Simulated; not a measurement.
# The vacancy V_B in BP (F-43m) at charge −3, part 2 of 2

One charge state (−3) of a vacancy in BP (F-43m), run in a cell of 54 host atoms with 1 B taken out.

Plane-wave PAW DFT, r2SCAN; relaxation and single points of a defect supercell at fixed charge in a uniform background.

So far: Set-up; Geometry, r2SCAN.

## (3) Single point

Level of this step: plane-wave PAW DFT, r2SCAN; single point of a charged defect supercell on the structure relaxed with r2SCAN; PAW set soft_1.

This run also reports how far each state near the gap is spread.

Input file qm3.point/input.yaml:

```yaml
crystal:
  checkpoint: "../qm3.relax.run"
  host: checkpoint
total_charge: -3
basis:
  ecutwfc: 500
  xc_grid: 2
hamiltonian:
  xc: r2scan
  pseudopotentials: { kind: paw, paw: { folder: soft_1 } }
kpoints:
  mp_grid: { grid: [2, 2, 2], shift: [0.5, 0.5, 0.5] }
scf:
  occupations: { method: fixed }
  max_iter: 80
output:
  forces: true
  eigenvalues: true
  charged_corrections:
    epsilon: 9.31
    static_epsilon: 9.42
    defect_position: [0.666667, 0.333333, 0.666667]
  eigenstates: { localisation: true }
  populations: true
checkpoint:
  read: "../qm3.relax.run"
  write: "../qm3.point.run"
  compress: false
  write_wavefunctions: false
  write_every: 100000
```

The run is started by

```console
$ dft run input.yaml --threads 8 --pin off --max-ram 15073MiB --backend cpu --events-out ev --progress --plain --runs-dir out
```

Numbers of over 12 decimals in the logs are rounded to 6 here.

Log:

```text
[...]
crystal.checkpoint: the structure is that of <dir>, a `relax` run, at its step 5: its result, under r2scan at a charge of -3 e; 53 atoms read, 0 with a starting moment; crystal.structure_sha256 for this input is
[...]
Crystal: 53 atoms, lattice volume = 688.559 Å³
Basis set: ecut = 500 eV, 17477 PW (Γ), exchange–correlation on 150×150×150 points (8 copies of the dense FFT grid, shifted against one another)
Bands: 161, of which v1, the nominal top of the filled ones, is band 108 counted from 1 (107 counted from 0)
Symmetry: 1 space group operations
[...]
k-points: 4 of 8 (time reversal used)
[...]
SCF iter   1: F=—  HF=-24561.497211 eV  |F-HF|=—  |Δ(HF+E_count)|=         —  Δρ=6.19e-7  dr2=2.80e-9  dr2_τ=5.10e-11  ethr=4.12e-12  ⟨swp⟩=3.0  Hψ=1512  notcnv=0
[...]
SCF iter   2: F=-24561.497211 eV  HF=-24561.497211 eV  |F-HF|=6.62e-10  |Δ(HF+E_count)|=  9.97e-10  Δρ=3.93e-7  dr2=1.10e-9  dr2_τ=1.61e-11  ethr=1.30e-12  ⟨swp⟩=2.8  Hψ=1096  notcnv=0
SCF 1 converged in 2 iterations: F = -24561.497211 eV  dr2 = 1.10e-9
[...]
SCF converged after 2 iterations
Free energy (F): -24561.497211 eV
[...]
Internal energy: -24561.497211 eV  (E = F + TS)
E sigma→0 (E₀):  -24561.497211 eV
Fermi energy:    8.962372 eV
[...]
--- Forces (eV/Å), atoms counted from 1 ---
  atom   1  B      0.00013683     0.00031815    -0.00153963
  atom   2  P      0.00096320     0.00283820     0.00027778
  [... 2 atoms left out ...]
  atom   5  B     -0.00161852     0.00060784    -0.00246184
  [... 3 atoms left out ...]
  atom   9  B     -0.00339137    -0.00390195     0.00299110
  [... 1 atom left out ...]
  atom  11  B      0.00259834    -0.00296873    -0.00301041
  [... 10 atoms left out ...]
  atom  22  P     -0.00300114    -0.00419773    -0.00849945
  [... 1 atom left out ...]
  atom  24  P     -0.00703241    -0.00541929     0.01593711
  [... 3 atoms left out ...]
  atom  28  P      0.00231019     0.01207637    -0.00262103
  [... 8 atoms left out ...]
  atom  37  B     -0.00318466    -0.00023327     0.00117953
  [... 2 atoms left out ...]
  atom  40  P      0.01560728     0.00552971    -0.00577254
  atom  41  B     -0.00251206     0.00390069    -0.00190821
  [... 3 atoms left out ...]
  atom  45  B     -0.00287669    -0.00473673     0.00461238
  [... 8 atoms left out ...]
  max |Σ_I F_I| component: 1.33e-3 eV/Å
--- Charged-cell corrections in eV (Makov–Payne, q = -3.000 e, ε = 9.310 of the electrons, 9.420 with the ions) ---
[...]
E_corr1          = +2.276533  (monopole, q²α_M/2εL)
  F Makov-Payne    = n/a  (the rows are of the electrons' constant alone; dft place-levels tells what screens the charge)
[...]
--- Band table (eV) ---
[...]
[... further k-points left out ...]
--- Löwdin populations: 53 sites ---
  site symbol       q [e]
     0      B      3.5924
     1      P      4.3979
  [... 2 atoms left out ...]
     4      B      3.5981
  [... 3 atoms left out ...]
     8      B      3.5983
  [... 1 atom left out ...]
    10      B      3.5985
  [... 10 atoms left out ...]
    21      P      4.7858
  [... 1 atom left out ...]
    23      P      4.7876
  [... 3 atoms left out ...]
    27      P      4.7875
  [... 8 atoms left out ...]
    36      B      3.5983
  [... 2 atoms left out ...]
    39      P      4.7875
    40      B      3.5988
  [... 3 atoms left out ...]
    44      B      3.5989
  [... 8 atoms left out ...]
  spilling = 0.008262 (of n_electrons = 216.000000)
```

Elapsed: 8.3 s, on 8 threads of Intel Xeon Platinum 8375C at 2.90GHz (Ice Lake), shared host; peak memory 2.9 GiB.

States next to the filling edge at the first k-point, on the run's own zero (eigenstates.tsv). The participation number counts the atoms that a state is spread over, of 53; bands count from 0.

| spin | band | energy (eV) | occupation | participation | largest share on | share |
| --- | --- | --- | --- | --- | --- | --- |
| both | 102 | 6.679 | 2.00 | 48.4 | P47 | 0.03 |
| both | 103 | 7.333 | 2.00 | 46.2 | P24 | 0.04 |
| both | 104 | 7.334 | 2.00 | 46.2 | P40 | 0.03 |
| both | 105 | 8.432 | 2.00 | 6.0 | P22 | 0.38 |
| both | 106 | 8.962 | 2.00 | 7.8 | P24 | 0.31 |
| both | 107 | 8.962 | 2.00 | 7.8 | P28 | 0.28 |
| both | 108 | 9.752 | 0.00 | 50.4 | P8 | 0.03 |
| both | 109 | 9.752 | 0.00 | 50.4 | P49 | 0.03 |
| both | 110 | 9.771 | 0.00 | 48.6 | P14 | 0.03 |
| both | 111 | 9.982 | 0.00 | 45.9 | B3 | 0.03 |
| both | 112 | 9.983 | 0.00 | 45.9 | B33 | 0.03 |

Under r2SCAN at the first k-point of a 2×2×2 shifted mesh, the highest filled state is spread over 8 of 53 atoms, and the lowest empty one, 0.79 eV above it, is spread over 50 of 53 atoms.

Löwdin populations of the atoms near the centre, and their excess over far atoms of the same element, which can also hold differences between inequivalent host sites (the log counts sites from 0):

| atom | distance from the centre (Å) | electrons | excess |
| --- | --- | --- | --- |
| P22 | 1.99 | 4.786 | 0.376 |
| P40 | 2.00 | 4.788 | 0.377 |
| P24 | 2.01 | 4.788 | 0.377 |
| P28 | 2.01 | 4.788 | 0.377 |
| B41 | 3.29 | 3.599 | 0.005 |
| B5 | 3.29 | 3.598 | 0.004 |
| B45 | 3.29 | 3.599 | 0.005 |
| B11 | 3.29 | 3.598 | 0.005 |

From the caveats of place-levels on the r2SCAN run of this state at a 2×2×2 shifted mesh, each cut to its opening words:

- charge −3: it parts from the run at its places by a charge that spreads by about 1.4 Å along one vector (1.4 Å or more is wide), by its potential at epsilon 9.31, taken [...]
- charge −3: a band-filling correction moves a carrier to the host's band edge, which changes its energy by -0.498 eV
- charge −3: its alignment with the host at atomic sites is doubtful: the mean over the far sites moves by +0.2814 eV from their farther parts to their nearer, more than [...]

## (4) Results

| Item | Value |
| --- | --- |
| charge | −3 |
| total moment | none, the run has no spin polarisation |
| energy gained in the first finished relaxation of this state as set up | 1.28 eV, from the randomly displaced start |
| largest displacement from the ideal sites | 0.05 Å |
| atoms nearest to the centre | P 1.99, P 2.00, P 2.01, P 2.01, B 3.29, B 3.29, B 3.29, B 3.29, B 3.29, B 3.29, B 3.29, B 3.30, B 3.30, B 3.30 Å |
| highest filled state at the first k-point | spread over 8 of 53 atoms |
| lowest empty state at the first k-point | 0.79 eV above it, spread over 50 of 53 atoms |

What this shows: At charge −3 the cell relaxes by 1.28 eV from its start (a figure that depends in part on that start) in its first finished relaxation; after the last one (r2SCAN) atoms stand up to 0.05 Å from the ideal sites; at the first k-point the highest filled state is spread over 8 of 53 atoms and the lowest empty one lies 0.79 eV above it. place-levels (r2SCAN) holds charge −3 at 0 μB (lowest) and 2 μB (0.72 eV over the lowest), and puts (−2/−3) at 1.56 eV (with band filling) (no change of the lowest state) above the valence top, with a gap of 1.53 eV. The energy fell by 1.277 eV from the randomly displaced start; against the sites as typed, B11 ends farthest off, by 0.05 Å, once the mean shift is taken out. Against a neutral run at the same places, place-levels reads the difference in charge as wide (1.43 Å where it is widest against the cell, wide from 1.40 Å); the carrier so read can be that of either run. Under r2SCAN at a 2×2×2 shifted mesh, the place-levels run that reads this state adds a band-filling term of -0.50 eV, which it does where it finds carriers beyond a band edge of the host. Limits: r2SCAN makes the gap too small and tends to spread out bound carriers.

[Logs are printed without paths, hosts, clocks, repeated set-up lines and the standing remarks that a program may print on its own settings, such as how far it seeks lower states.]

[Hosts, paths, dates, database ids (printed as entryN), source tags and the programs' standing remarks are cut or masked in the printed files.]

[A defect's name tells the site on which it was built; relaxed atoms can leave that site.]

[For some hosts the program warned that the k-mesh of the response run may be too coarse for force constants and the static dielectric constant; such warnings are not shown here.]
